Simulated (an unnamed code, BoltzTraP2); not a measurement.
# Carriers in LaN, part 2 of 3

Wanted: the gap, valleys, effective masses and constant-relaxation-time transport of LaN.

unnamed code; DFT LDA, scalar-relativistic, plane waves, PAW.

So far, gap on the ground-state mesh (eV): step 2 (a first look on a coarse mesh) 0.978; step 3 (relaxing cell and atoms, k-mesh 9×9×6, smearing width 0.02 eV) 0.926. The relaxed cell has a = 4.101, c = 5.720 Å (conventional setting).

## 5. Band mesh and path

A mesh of 18×18×10 points at fixed density shows where the extrema lie and feeds the interpolation.

Contents of input.yaml:

```yaml
crystal:
  lattice:
    - [4.1008591589, -2.862e-07, 0.0]
    - [-2.0504293316, 3.5514483521, 0.0]
    - [0.0, 0.0, 5.7199832041]
  atoms:
    - { symbol: La, position: [0.3333333333, 0.6666666667, 0.9927336535] }
    - { symbol: La, position: [0.6666666667, 0.3333333333, 0.4927336535] }
    - { symbol: "N", position: [0.3333333333, 0.6666666667, 0.4172663465] }
    - { symbol: "N", position: [0.6666666667, 0.3333333333, 0.9172663465] }
kpoints:
  mp_grid: { grid: [9, 9, 6] }
  band_path:
    path:
      - [[0.0, 0.0, 0.0], [0.5, 0.0, 0.0], [0.33333333, 0.33333333, 0.0], [0.0, 0.0, 0.0], [0.0, 0.0, 0.5], [0.5, 0.0, 0.5], [0.33333333, 0.33333333, 0.5], [0.0, 0.0, 0.5]]
      - [[0.5, 0.0, 0.5], [0.5, 0.0, 0.0]]
      - [[0.33333333, 0.33333333, 0.5], [0.33333333, 0.33333333, 0.0]]
    npoints: 8
hamiltonian:
  xc: lda
scf:
  occupations: { method: gaussian, width: 0.01 }
  n_extra_bands: 10
output:
  eigenvalues: true
  boltztrap: { nscf_kmesh: [18, 18, 10] }
checkpoint:
  read: start.run
  write: ck
  compress: false
  write_wavefunctions: false
  write_every: 100000
```

On the command line:

```bash
dft run input.yaml --threads 2 --pin off --max-ram 5120MiB --backend cpu --events-out ev --progress --plain --runs-dir out
```

Numbers of over 12 decimals in the logs are rounded to 6 here.

The log of the run:

```text
[...]
Crystal: 4 atoms, lattice volume = 83.306 Å³
Basis set: ecut = 420 eV, 1639 PW (Γ)
Bands: 26, of which v1, the nominal top of the filled ones, is band 16 counted from 1 (15 counted from 0)
Symmetry: 12 space group operations
[...]
k-points: 48 of 486 (time reversal used)
[...]
Stability of the state it starts from, as read at its close in the unpolarized treatment: not read negative (Ritz values of 1 − χ₀K, real part plus size of imaginary part, from 0.99 to 1.1, by its mixing steps under the symmetry group of the SCF that read it)
[...]
SCF iter   1: F=—  HF=-12905.377366 eV  |F-HF|=—  |Δ(HF+E_count)|=         —  Δρ=3.19e-7  dr2=6.37e-11  ethr=4.22e-8  ⟨swp⟩=3.5  Hψ=9400  notcnv=0
eigensolver tolerance schedule: the retry pair's looser diagonalisation over-reported the residual by 212030.82 of it (diagonalisation noise at an unbounded share of the residual, at the tolerance the schedule requests for it); recorded, not acted on — ethr = c·dr2/N_el stays at c = 1.0e-1
[...]
SCF iter   2: F=-12905.377366 eV  HF=-12905.377366 eV  |F-HF|=9.09e-11  |Δ(HF+E_count)|=   2.02e-9  Δρ=3.28e-7  dr2=1.01e-10  ethr=1.00e-12  ⟨swp⟩=6.1  Hψ=4612  notcnv=0
SCF 1 converged in 2 iterations: F = -12905.377366 eV  dr2 = 1.01e-10
[...]
NSCF: frozen V_eff on 75 k-points
[...]
SCF converged after 2 iterations
Free energy (F): -12905.377366 eV
[...]
Internal energy: -12905.377366 eV  (E = F + TS)
E sigma→0 (E₀):  -12905.377366 eV
Fermi energy:    10.489022 eV
[...]
--- Band table (eV; the first three rows and the last of 48) ---
  k-point 0: bands = [... 12 lower, 8.0848, 8.0848, 8.4046, 9.5850, 10.9521, 12.5383, 12.5383, 13.1114, ... 6 higher]
  k-point 1: bands = [... 12 lower, 8.0078, 8.0078, 8.1158, 9.2119, 11.2159, 12.6746, 12.6746, 12.9425, ... 6 higher]
  k-point 2: bands = [... 12 lower, 7.7635, 7.8226, 7.8226, 8.4527, 11.6758, 12.5820, 12.9733, 12.9733, ... 6 higher]
  k-point 47: bands = [... 12 lower, 8.3411, 8.3411, 9.1850, 9.1850, 11.7351, 11.7351, 13.2444, 13.2444, ... 6 higher]
```

Elapsed: 10 s, on 2 threads of Intel Xeon 6975P-C (Granite Rapids), shared host; peak memory 0.53 GiB.

Electronic bands along the path, in eV, zero at the Fermi level of the run; v1 is the highest filled band, c1 the lowest empty one:

```csv
point,v4,v3,v2,v1,c1,c2,c3,c4
Γ,-2.40,-2.40,-2.08,-0.90,0.46,2.05,2.05,2.62
halfway,-2.37,-1.94,-1.70,-1.19,1.13,1.74,1.79,2.40
M,-2.01,-1.47,-1.29,-0.87,0.93,1.64,1.99,2.58
halfway,-2.13,-1.59,-1.52,-0.60,1.15,1.22,2.22,2.76
K,-2.17,-1.72,-1.72,-0.46,0.81,1.37,2.60,2.60
halfway,-2.29,-2.03,-1.41,-1.24,1.18,1.48,1.96,2.66
Γ,-2.40,-2.40,-2.08,-0.90,0.46,2.05,2.05,2.62
halfway,-2.59,-2.57,-2.57,-1.65,0.95,2.29,2.33,2.33
A,-2.87,-2.87,-2.63,-2.63,1.65,1.65,2.73,2.73
halfway,-2.40,-2.40,-2.21,-2.21,2.02,2.02,2.70,2.70
L,-1.87,-1.87,-1.46,-1.46,1.73,1.73,2.74,2.74
halfway,-2.06,-2.06,-1.34,-1.34,1.49,1.49,2.75,2.75
H,-2.15,-2.15,-1.30,-1.30,1.25,1.25,2.75,2.75
halfway,-2.46,-2.46,-1.96,-1.96,1.99,1.99,2.67,2.67
A,-2.87,-2.87,-2.63,-2.63,1.65,1.65,2.73,2.73
jump to L,-1.87,-1.87,-1.46,-1.46,1.73,1.73,2.74,2.74
halfway,-1.85,-1.78,-1.63,-1.05,1.32,1.70,2.26,2.83
M,-2.01,-1.47,-1.29,-0.87,0.93,1.64,1.99,2.58
jump to H,-2.15,-2.15,-1.30,-1.30,1.25,1.25,2.75,2.75
halfway,-2.06,-2.06,-1.95,-0.70,0.93,1.41,2.73,2.93
K,-2.17,-1.72,-1.72,-0.46,0.81,1.37,2.60,2.60
```

The path shows an indirect gap of 0.93 eV (valence top at K, conduction bottom at Γ). The least direct gap is 1.27 eV.

## 6. Locating the extrema

An extremum need not lie on a mesh point. Small steps around each candidate give slope and curvature, and a Newton step moves towards the true extremum.

input.yaml, the sections that differ from step 5:

```yaml
kpoints:
  mp_grid: { grid: [9, 9, 6] }
output:
  eigenvalues: true
  eigenstates:
    kpoints:
      - [0.0, 0.388888889, 0.0]
      - [0.032075015, 0.372851383, 0.0]
      - [-2.0e-09, 0.416666668, 0.0]
      - [0.0, 0.388888889, 0.044739051]
      - [0.022680459, 0.397190516, 0.0]
      - [0.022680462, 0.357906804, 0.0]
      - [0.022680461, 0.37754866, 0.031635286]
      - [0.022680461, 0.37754866, -0.031635286]
      - [-2.0e-09, 0.408530745, 0.031635286]
      - [-2.0e-09, 0.408530745, -0.031635286]
      - [-0.032075015, 0.404926394, 0.0]
      - [2.0e-09, 0.36111111, 0.0]
      - [0.0, 0.388888889, -0.044739051]
      - [-0.022680459, 0.380587262, 0.0]
      - [-0.022680462, 0.419870974, 0.0]
      - [-0.022680461, 0.400229118, -0.031635286]
      - [-0.022680461, 0.400229118, 0.031635286]
      - [2.0e-09, 0.369247033, -0.031635286]
      - [2.0e-09, 0.369247033, 0.031635286]
# crystal, hamiltonian, scf, checkpoint: as in step 5
```

The log of the run:

```text
[...]
Crystal: 4 atoms, lattice volume = 83.306 Å³
Basis set: ecut = 420 eV, 1639 PW (Γ)
Bands: 26, of which v1, the nominal top of the filled ones, is band 16 counted from 1 (15 counted from 0)
Symmetry: 12 space group operations
[...]
k-points: 48 of 486 (time reversal used)
[...]
SCF iter   2: F=-12905.377366 eV  HF=-12905.377366 eV  |F-HF|=9.09e-11  |Δ(HF+E_count)|=   2.02e-9  Δρ=3.28e-7  dr2=1.01e-10  ethr=1.00e-12  ⟨swp⟩=6.1  Hψ=4612  notcnv=0
SCF 1 converged in 2 iterations: F = -12905.377366 eV  dr2 = 1.01e-10
[...]
SCF converged after 2 iterations
Free energy (F): -12905.377366 eV
[...]
Internal energy: -12905.377366 eV  (E = F + TS)
E sigma→0 (E₀):  -12905.377366 eV
Fermi energy:    10.489022 eV
[...]
--- Band table (eV; the first three rows and the last of 48) ---
  k-point 0: bands = [... 12 lower, 8.0848, 8.0848, 8.4046, 9.5850, 10.9521, 12.5383, 12.5383, 13.1114, ... 6 higher]
  k-point 1: bands = [... 12 lower, 8.0078, 8.0078, 8.1158, 9.2119, 11.2159, 12.6746, 12.6746, 12.9425, ... 6 higher]
  k-point 2: bands = [... 12 lower, 7.7635, 7.8226, 7.8226, 8.4527, 11.6758, 12.5820, 12.9733, 12.9733, ... 6 higher]
  k-point 47: bands = [... 12 lower, 8.3411, 8.3411, 9.1850, 9.1850, 11.7351, 11.7351, 13.2444, 13.2444, ... 6 higher]
```

The job ended after 2.5 s (2 threads; peak memory 0.43 GiB).

## 7. Locating the extrema

input.yaml, the sections that differ from step 6:

```yaml
output:
  eigenvalues: true
  eigenstates:
    kpoints:
      - [0.0, 0.398247337, 0.0]
      - [0.010691672, 0.392901502, 0.0]
      - [-1.0e-09, 0.407506596, 0.0]
      - [0.0, 0.398247337, 0.014913017]
      - [0.007560153, 0.401014546, 0.0]
      - [0.007560154, 0.387919975, 0.0]
      - [0.007560154, 0.39446726, 0.010545095]
      - [0.007560154, 0.39446726, -0.010545095]
      - [-1.0e-09, 0.404794622, 0.010545095]
      - [-1.0e-09, 0.404794622, -0.010545095]
      - [-0.010691672, 0.403593172, 0.0]
      - [1.0e-09, 0.388988077, 0.0]
      - [0.0, 0.398247337, -0.014913017]
      - [-0.007560153, 0.395480128, 0.0]
      - [-0.007560154, 0.408574698, 0.0]
      - [-0.007560154, 0.402027413, -0.010545095]
      - [-0.007560154, 0.402027413, 0.010545095]
      - [1.0e-09, 0.391700051, -0.010545095]
      - [1.0e-09, 0.391700051, 0.010545095]
# crystal, kpoints, hamiltonian, scf, checkpoint: as in step 6
```

The log of the run:

```text
[...]
Crystal: 4 atoms, lattice volume = 83.306 Å³
Basis set: ecut = 420 eV, 1639 PW (Γ)
Bands: 26, of which v1, the nominal top of the filled ones, is band 16 counted from 1 (15 counted from 0)
Symmetry: 12 space group operations
[...]
k-points: 48 of 486 (time reversal used)
[...]
--- Band table (eV; the first three rows and the last of 48) ---
  k-point 0: bands = [... 12 lower, 8.0848, 8.0848, 8.4046, 9.5850, 10.9521, 12.5383, 12.5383, 13.1114, ... 6 higher]
  k-point 1: bands = [... 12 lower, 8.0078, 8.0078, 8.1158, 9.2119, 11.2159, 12.6746, 12.6746, 12.9425, ... 6 higher]
  k-point 2: bands = [... 12 lower, 7.7635, 7.8226, 7.8226, 8.4527, 11.6758, 12.5820, 12.9733, 12.9733, ... 6 higher]
  k-point 47: bands = [... 12 lower, 8.3411, 8.3411, 9.1850, 9.1850, 11.7351, 11.7351, 13.2444, 13.2444, ... 6 higher]
[key lines of the parts left out:]
SCF converged after 2 iterations
Free energy (F): -12905.377366 eV
Fermi energy:    10.489022 eV
```

It took 2.7 s on 2 threads; peak memory 0.42 GiB; 5.1 s of CPU time.

## 8. Effective masses

The curvature is taken from levels at small steps around each extremum, in 13 directions and at two step lengths.

input.yaml, the sections that differ from step 7:

```yaml
output:
  eigenvalues: true
  eigenstates:
    kpoints:
      - [0.0, 0.0, 0.0]
      - [0.005221376, -0.002610688, 0.0]
      - [0.0, 0.004521844, 0.0]
      - [0.0, 0.0, 0.007282909]
      - [0.00369207, 0.001351392, 0.0]
      - [0.003692071, -0.005043462, 0.0]
      - [0.00369207, -0.001846035, 0.005149794]
      - [0.00369207, -0.001846035, -0.005149794]
      [... 257 more points cut here ...]
# crystal, kpoints, hamiltonian, scf, checkpoint: as in step 7
```

The log of the run:

```text
[...]
Crystal: 4 atoms, lattice volume = 83.306 Å³
Basis set: ecut = 420 eV, 1639 PW (Γ)
Bands: 26, of which v1, the nominal top of the filled ones, is band 16 counted from 1 (15 counted from 0)
Symmetry: 12 space group operations
[...]
k-points: 48 of 486 (time reversal used)
[...]
SCF iter   2: F=-12905.377366 eV  HF=-12905.377366 eV  |F-HF|=9.09e-11  |Δ(HF+E_count)|=   2.02e-9  Δρ=3.28e-7  dr2=1.01e-10  ethr=1.00e-12  ⟨swp⟩=6.1  Hψ=4612  notcnv=0
SCF 1 converged in 2 iterations: F = -12905.377366 eV  dr2 = 1.01e-10
[...]
SCF converged after 2 iterations
Free energy (F): -12905.377366 eV
[...]
Internal energy: -12905.377366 eV  (E = F + TS)
E sigma→0 (E₀):  -12905.377366 eV
Fermi energy:    10.489022 eV
[...]
--- Band table (eV; the first three rows and the last of 48) ---
  k-point 0: bands = [... 12 lower, 8.0848, 8.0848, 8.4046, 9.5850, 10.9521, 12.5383, 12.5383, 13.1114, ... 6 higher]
  k-point 1: bands = [... 12 lower, 8.0078, 8.0078, 8.1158, 9.2119, 11.2159, 12.6746, 12.6746, 12.9425, ... 6 higher]
  k-point 2: bands = [... 12 lower, 7.7635, 7.8226, 7.8226, 8.4527, 11.6758, 12.5820, 12.9733, 12.9733, ... 6 higher]
  k-point 47: bands = [... 12 lower, 8.3411, 8.3411, 9.1850, 9.1850, 11.7351, 11.7351, 13.2444, 13.2444, ... 6 higher]
```

Wall time 10 s (2 threads); peak memory 0.58 GiB; 20 s of CPU time.

This step gave:

```
gap                             : 0.9263 eV
least direct gap at the extrema : 1.269 eV
```

Principal masses from central differences at 0.008 and 0.03 1/Å; none where several bands meet, where no mass tensor could be fitted or where the gap at the point is too small for a parabola. Band extrema:

```csv
band,point,k1,k2,k3,valleys in the zone,degeneracy,E - E_VBM (eV),direct gap there (eV),m1 (m_e),m2 (m_e),m3 (m_e),DOS mass of one valley (m_e),conductivity mass (m_e),non-parabolicity (1/eV)
conduction,Γ,0,0,0,1,1,0.9263,1.367,0.391,0.443,0.443,0.425,0.424,-
conduction,K,0.3333,0.3333,0,2,1,1.269,1.269,0.466,0.47,2.55,0.824,0.643,-
conduction,"(0,0.4,0)",0,0.3983,0,6,1,1.325,1.914,0.546,0.816,1.25,0.822,0.777,-
valence,K,0.3333,0.3333,0,2,1,0,1.269,1.21,3.47,3.5,2.45,2.15,-
valence,Γ,0,0,0,1,1,-0.4408,1.367,0.273,1.73,1.74,0.937,0.623,-
```

Cartesian directions of the cell. Directional masses, by row:

```csv
band,point,branch from the edge,offset from the edge (eV),m along 100 (m_e),m along 010 (m_e),m along 001 (m_e),m along 110 (m_e),m along 101 (m_e),m along 011 (m_e),m along 111 (m_e)
conduction,Γ,1,0,0.443,0.443,0.391,0.443,0.416,0.416,0.424
conduction,K,1,0,0.463,0.469,2.32,0.463,0.794,0.795,0.651
conduction,"(0,0.4,0)",1,0,1.24,0.818,0.545,0.984,0.761,0.654,0.777
valence,K,1,0,3.48,3.46,1.21,3.48,1.8,1.8,2.15
valence,Γ,1,0,1.95,1.93,0.284,1.93,0.467,0.467,0.596
```

The refined gap is 0.926 eV, within a few meV of the value on the ground-state mesh. Spin–orbit coupling is left out, and with these heavy atoms it can move the edges and change the masses.

(Continued in part 3 of 3.)

[Launcher and loader lines and one remark on files are left out of these logs.]

[Logs are printed without paths, hosts, clocks, repeated set-up lines and the standing remarks that a program may print on its own settings, such as how far it seeks lower states.]

[Hosts, paths, dates, database ids (printed as entryN), source tags and the programs' standing remarks are cut or masked in the printed files.]
